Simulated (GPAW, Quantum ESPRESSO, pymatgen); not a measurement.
# RbAu: is the PBEsol cell converged?

The experiment: a structure determination of RbAu (Zeitschrift fuer Anorganische und Allgemeine Chemie 619 1095 1993; from the Crystallography Open Database) gives coordinates of symmetry Pm-3m and, in the standard setting, a = 4.0980 Å, at 293 K. Of 1 other database entry left by a screen for date, conditions and known doubts (one for each paper, copies merged, outliers from papers on other subjects dropped), 1 agrees within 0.3 % on the edges; its volume differs by +0.7 %. The calculations give a static lattice, without the thermal and zero-point expansion that the measured cell holds, so a cell somewhat smaller than measured can be the better one. Before PBEsol is judged against this, how far do numerical settings move its result?

Method: plane-wave DFT, scalar-relativistic, without spin-orbit coupling; levels PBEsol, program as each step says, in Quantum ESPRESSO 7.5.

Report form: the programs' logs are mostly left out.

### 1. The starting structure

It takes space group Pm-3m (No. 221, cubic). The conventional cell has a = 4.098 Å, b = 4.098 Å, c = 4.098 Å, α = 90.00°, β = 90.00°, γ = 90.00°. Rb has 8 Au at 3.55 Å nearest. Nearest to Au lie 8 Rb at 3.55 Å. Farther neighbours are not listed.

As a file:

```cif
data_structure
_symmetry_space_group_name_H-M 'P 1'
_symmetry_Int_Tables_number 1
_cell_length_a 4.0980
_cell_length_b 4.0980
_cell_length_c 4.0980
_cell_angle_alpha 90.000
_cell_angle_beta 90.000
_cell_angle_gamma 90.000
_cell_volume 68.82
loop_
_atom_site_label
_atom_site_type_symbol
_atom_site_fract_x
_atom_site_fract_y
_atom_site_fract_z
_atom_site_occupancy
Rb1 Rb 0.50000 0.50000 0.50000 1
Au2 Au 0.00000 0.00000 0.00000 1
```

### 2. PBEsol, the base run (Quantum ESPRESSO, GBRV 1.5 ultrasoft)

The work starts with PBEsol at the base settings of this series. The cutoff is 544 eV.

File pw.in:

```
&control
  calculation = 'vc-relax'
  pseudo_dir = './'
  outdir = './tmp'
  disk_io = 'none'
  tstress = .true.
  tprnfor = .true.
  forc_conv_thr = 3.89e-04
  etot_conv_thr = 1.0e-4
  nstep = 60
/
&system
  ibrav = 0
  nat = 2
  ntyp = 2
  ecutwfc = 40
  ecutrho = 240
  occupations = 'smearing'
  smearing = 'fd'
  degauss = 0.00367
/
&electrons
  conv_thr = 1.0e-08
  mixing_beta = 0.4
  electron_maxstep = 120
/
&ions
/
&cell
  press_conv_thr = 0.15
/
ATOMIC_SPECIES
  Rb 85.468 rb_pbesol_v1.uspp.F.UPF
  Au 196.967 au_pbesol_v1.uspp.F.UPF
CELL_PARAMETERS angstrom
  4.09800000 0.00000000 0.00000000
  0.00000000 4.09800000 0.00000000
  0.00000000 0.00000000 4.09800000
ATOMIC_POSITIONS crystal
  Rb 0.50000000 0.50000000 0.50000000
  Au 0.00000000 0.00000000 0.00000000
K_POINTS automatic
  8 8 8 0 0 0
```

Launch:

```bash
$ OMP_NUM_THREADS=1 mpirun -n 4 pw.x -nk 4 -in pw.in > pw.x.log
```

It took 29 s on 4 MPI ranks of Intel Xeon 6975P-C (Granite Rapids), shared host; peak memory 0.54 GiB; 1.9 min of CPU time.

Relaxation path:

```csv
step,energy less that of the first step (eV),largest force (eV/Å),volume (Å³)
1,0.0000,0.0000,68.82
2,-0.0013,0.0000,68.54
3,-0.0031,0.0000,68.12
4,-0.0055,0.0000,67.49
5,-0.0081,0.0000,66.55
6,-0.0098,0.0000,65.17
7,-0.0098,0.0000,65.00
8,-0.0099,0.0000,65.00
```

```csv
"conventional cell, symmetrised",before,after,change
a (Å),4.098,4.021,-1.9 %
b (Å),4.098,4.021,-1.9 %
c (Å),4.098,4.021,-1.9 %
volume (Å³/atom),34.41,32.50,-5.6 %
```

The relaxed structure:

```
CELL_PARAMETERS angstrom
4.02067 0.00000 0.00000
0.00000 4.02067 0.00000
0.00000 0.00000 4.02067
ATOMIC_POSITIONS crystal
Rb 0.50000 0.50000 0.50000
Au 0.00000 0.00000 0.00000
```

Quantum ESPRESSO ends a cell relaxation with one calculation on a basis chosen anew, whose energy isn't comparable with those of the walk. The program keeps the symmetry of the start, so no distortion to lower symmetry was tested.

Conventional cell: a = 4.0207 Å (-1.89 %); volume 32.499 Å³ an atom.

PBEsol: volume error -5.6 %.

### 3. PBEsol, cutoff 735 eV

This run takes the base input with another plane-wave cutoff, for wavefunctions and density alike. Stress converges more slowly with the basis than energy does, so cells feel a low cutoff first.

Edit pw.in of step 2 so:

```diff
@@ -15,4 +15,4 @@
   ntyp = 2
-  ecutwfc = 40
-  ecutrho = 240
+  ecutwfc = 54
+  ecutrho = 324
   occupations = 'smearing'
```

The job ended after 51 s (4 MPI ranks; peak memory 0.73 GiB).

Conventional cell: a = 4.0206 Å (-1.89 %); volume 32.496 Å³ an atom.

PBEsol, cutoff 735 eV: volume error -5.6 %, against -5.6 % for PBEsol; the edges move by 0.00 % at most.

### 4. PBEsol, k-mesh 6×6×6

This run takes the base input with another k-mesh, to see whether the cell has converged in Brillouin-zone sampling.

Edit pw.in of step 3 so:

```diff
@@ -15,4 +15,4 @@
   ntyp = 2
-  ecutwfc = 54
-  ecutrho = 324
+  ecutwfc = 40
+  ecutrho = 240
   occupations = 'smearing'
@@ -42,2 +42,2 @@
 K_POINTS automatic
-  8 8 8 0 0 0
+  6 6 6 0 0 0
```

Run time: 26 s. Hardware: 4 MPI ranks; peak memory 0.52 GiB; 1.7 min of CPU time.

Conventional cell: a = 4.0211 Å (-1.88 %); volume 32.510 Å³ an atom.

PBEsol, k-mesh 6×6×6: volume error -5.5 %, against -5.6 % for PBEsol; the edges move by 0.01 % at most.

### 5. PBEsol, cutoff 408 eV

Edit pw.in of step 4 so:

```diff
@@ -15,4 +15,4 @@
   ntyp = 2
-  ecutwfc = 40
-  ecutrho = 240
+  ecutwfc = 30
+  ecutrho = 180
   occupations = 'smearing'
@@ -42,2 +42,2 @@
 K_POINTS automatic
-  6 6 6 0 0 0
+  8 8 8 0 0 0
```

It took 19 s on 4 MPI ranks; peak memory 0.39 GiB; 77 s of CPU time.

Conventional cell: a = 4.0172 Å (-1.97 %); volume 32.415 Å³ an atom.

PBEsol, cutoff 408 eV: volume error -5.8 %, against -5.6 % for PBEsol; the edges move by 0.09 % at most.

### 6. PBEsol, k-mesh 10×10×10

Edit pw.in of step 5 so:

```diff
@@ -15,4 +15,4 @@
   ntyp = 2
-  ecutwfc = 30
-  ecutrho = 180
+  ecutwfc = 40
+  ecutrho = 240
   occupations = 'smearing'
@@ -42,2 +42,2 @@
 K_POINTS automatic
-  8 8 8 0 0 0
+  10 10 10 0 0 0
```

It took 38 s on 4 MPI ranks; peak memory 0.55 GiB; 2.5 min of CPU time.

Conventional cell: a = 4.0206 Å (-1.89 %); volume 32.497 Å³ an atom.

PBEsol, k-mesh 10×10×10: volume error -5.6 %, against -5.6 % for PBEsol; the edges move by 0.00 % at most.

### 7. PBEsol (QE, PseudoDojo)

Quantum ESPRESSO runs PBEsol again with another set of potentials, PseudoDojo 0.4.1 norm-conserving, and a cutoff of 1143 eV that wasn't tested.

Edit pw.in of step 6 so:

```diff
@@ -15,4 +15,4 @@
   ntyp = 2
-  ecutwfc = 40
-  ecutrho = 240
+  ecutwfc = 84
+  ecutrho = 336
   occupations = 'smearing'
@@ -32,4 +32,4 @@
 ATOMIC_SPECIES
-  Rb 85.468 rb_pbesol_v1.uspp.F.UPF
-  Au 196.967 au_pbesol_v1.uspp.F.UPF
+  Rb 85.468 Rb.upf
+  Au 196.967 Au.upf
 CELL_PARAMETERS angstrom
@@ -42,2 +42,2 @@
 K_POINTS automatic
-  10 10 10 0 0 0
+  8 8 8 0 0 0
```

The job ended after 55 s (4 MPI ranks; peak memory 0.39 GiB).

Conventional cell: a = 4.0217 Å (-1.86 %); volume 32.524 Å³ an atom.

PBEsol (QE, PseudoDojo): volume error -5.5 %, against -5.6 % for PBEsol; the edges move by 0.03 % at most.

### 8. PBEsol, k-mesh 1×1×1

The next run changes the settings shown in the input.

Edit pw.in of step 7 so:

```diff
@@ -9,3 +9,3 @@
   etot_conv_thr = 1.0e-4
-  nstep = 60
+  nstep = 30
 /
@@ -15,4 +15,4 @@
   ntyp = 2
-  ecutwfc = 84
-  ecutrho = 336
+  ecutwfc = 40
+  ecutrho = 240
   occupations = 'smearing'
@@ -32,4 +32,4 @@
 ATOMIC_SPECIES
-  Rb 85.468 Rb.upf
-  Au 196.967 Au.upf
+  Rb 85.468 rb_pbesol_v1.uspp.F.UPF
+  Au 196.967 au_pbesol_v1.uspp.F.UPF
 CELL_PARAMETERS angstrom
@@ -42,2 +42,2 @@
 K_POINTS automatic
-  8 8 8 0 0 0
+  1 1 1 0 0 0
```

Elapsed: 20 s, on 4 MPI ranks; peak memory 0.52 GiB.

The run finished. A setting was moved off its sound value on purpose, so it serves as a test and not as the result.

The fault put into the input: one k-point (grid = [1, 1, 1]).

Cell at the end: a = 3.558 Å, against 4.021 Å for PBEsol.

So few k-points sample the bands at unrepresentative places. The cure is a mesh converged for this cell size.

### 9. Side by side

```csv
run,Δa (%),ΔV (%),wall time
PBEsol,-1.89,-5.6,29 s
"PBEsol, cutoff 735 eV",-1.89,-5.6,51 s
"PBEsol, k-mesh 6×6×6",-1.88,-5.5,26 s
"PBEsol, cutoff 408 eV",-1.97,-5.8,19 s
"PBEsol, k-mesh 10×10×10",-1.89,-5.6,38 s
"PBEsol (QE, PseudoDojo)",-1.86,-5.5,55 s
```

Quantum ESPRESSO times are on 4 MPI ranks of Intel Xeon 6975P-C (Granite Rapids), shared host.

### 10. Summary of results

```yaml
measured_volume: 34.410 Å³ an atom
pbesol_base_settings: 32.499 Å³ an atom (-5.6 %)
range_over_the_runs_of_the_table: -5.8 to -5.5 %
```

In words: Among the runs of the table, settings and potentials move the PBEsol volume by 0.2 points at most (PBEsol, cutoff 408 eV) and single edges by 0.08 %, against a volume error of -5.6 % in the base run. A denser mesh and a higher cutoff move no edge by more than 0.01 %. With other potentials the volume differs by +0.1 points (PBEsol (QE, PseudoDojo)); their own cutoffs and meshes weren't tested, so this compares set-ups and not programs. Thermal and zero-point motion add to the measured volume, from a few tenths of a percent in stiff or open networks to a few percent in soft salts, soft metals and crystals of the lightest elements. A static lattice lacks it, so the fair target lies below the measured volume, by an amount that wasn't calculated. The other entries differ from the reference by up to 0.7 % in volume. No run shown here has spin-orbit coupling, which can matter for elements this heavy. The series held 9 more runs that this account leaves out, of which 1 used unsound settings on purpose. Their results may lie outside the ranges given here.

[Logs are printed without paths, hosts, clocks, repeated set-up lines and the standing remarks that a program may print on its own settings, such as how far it seeks lower states.]

[Hosts, paths, dates, database ids (printed as entryN), source tags and the programs' standing remarks are cut or masked in the printed files.]

[Quantum ESPRESSO's closing line is left out.]
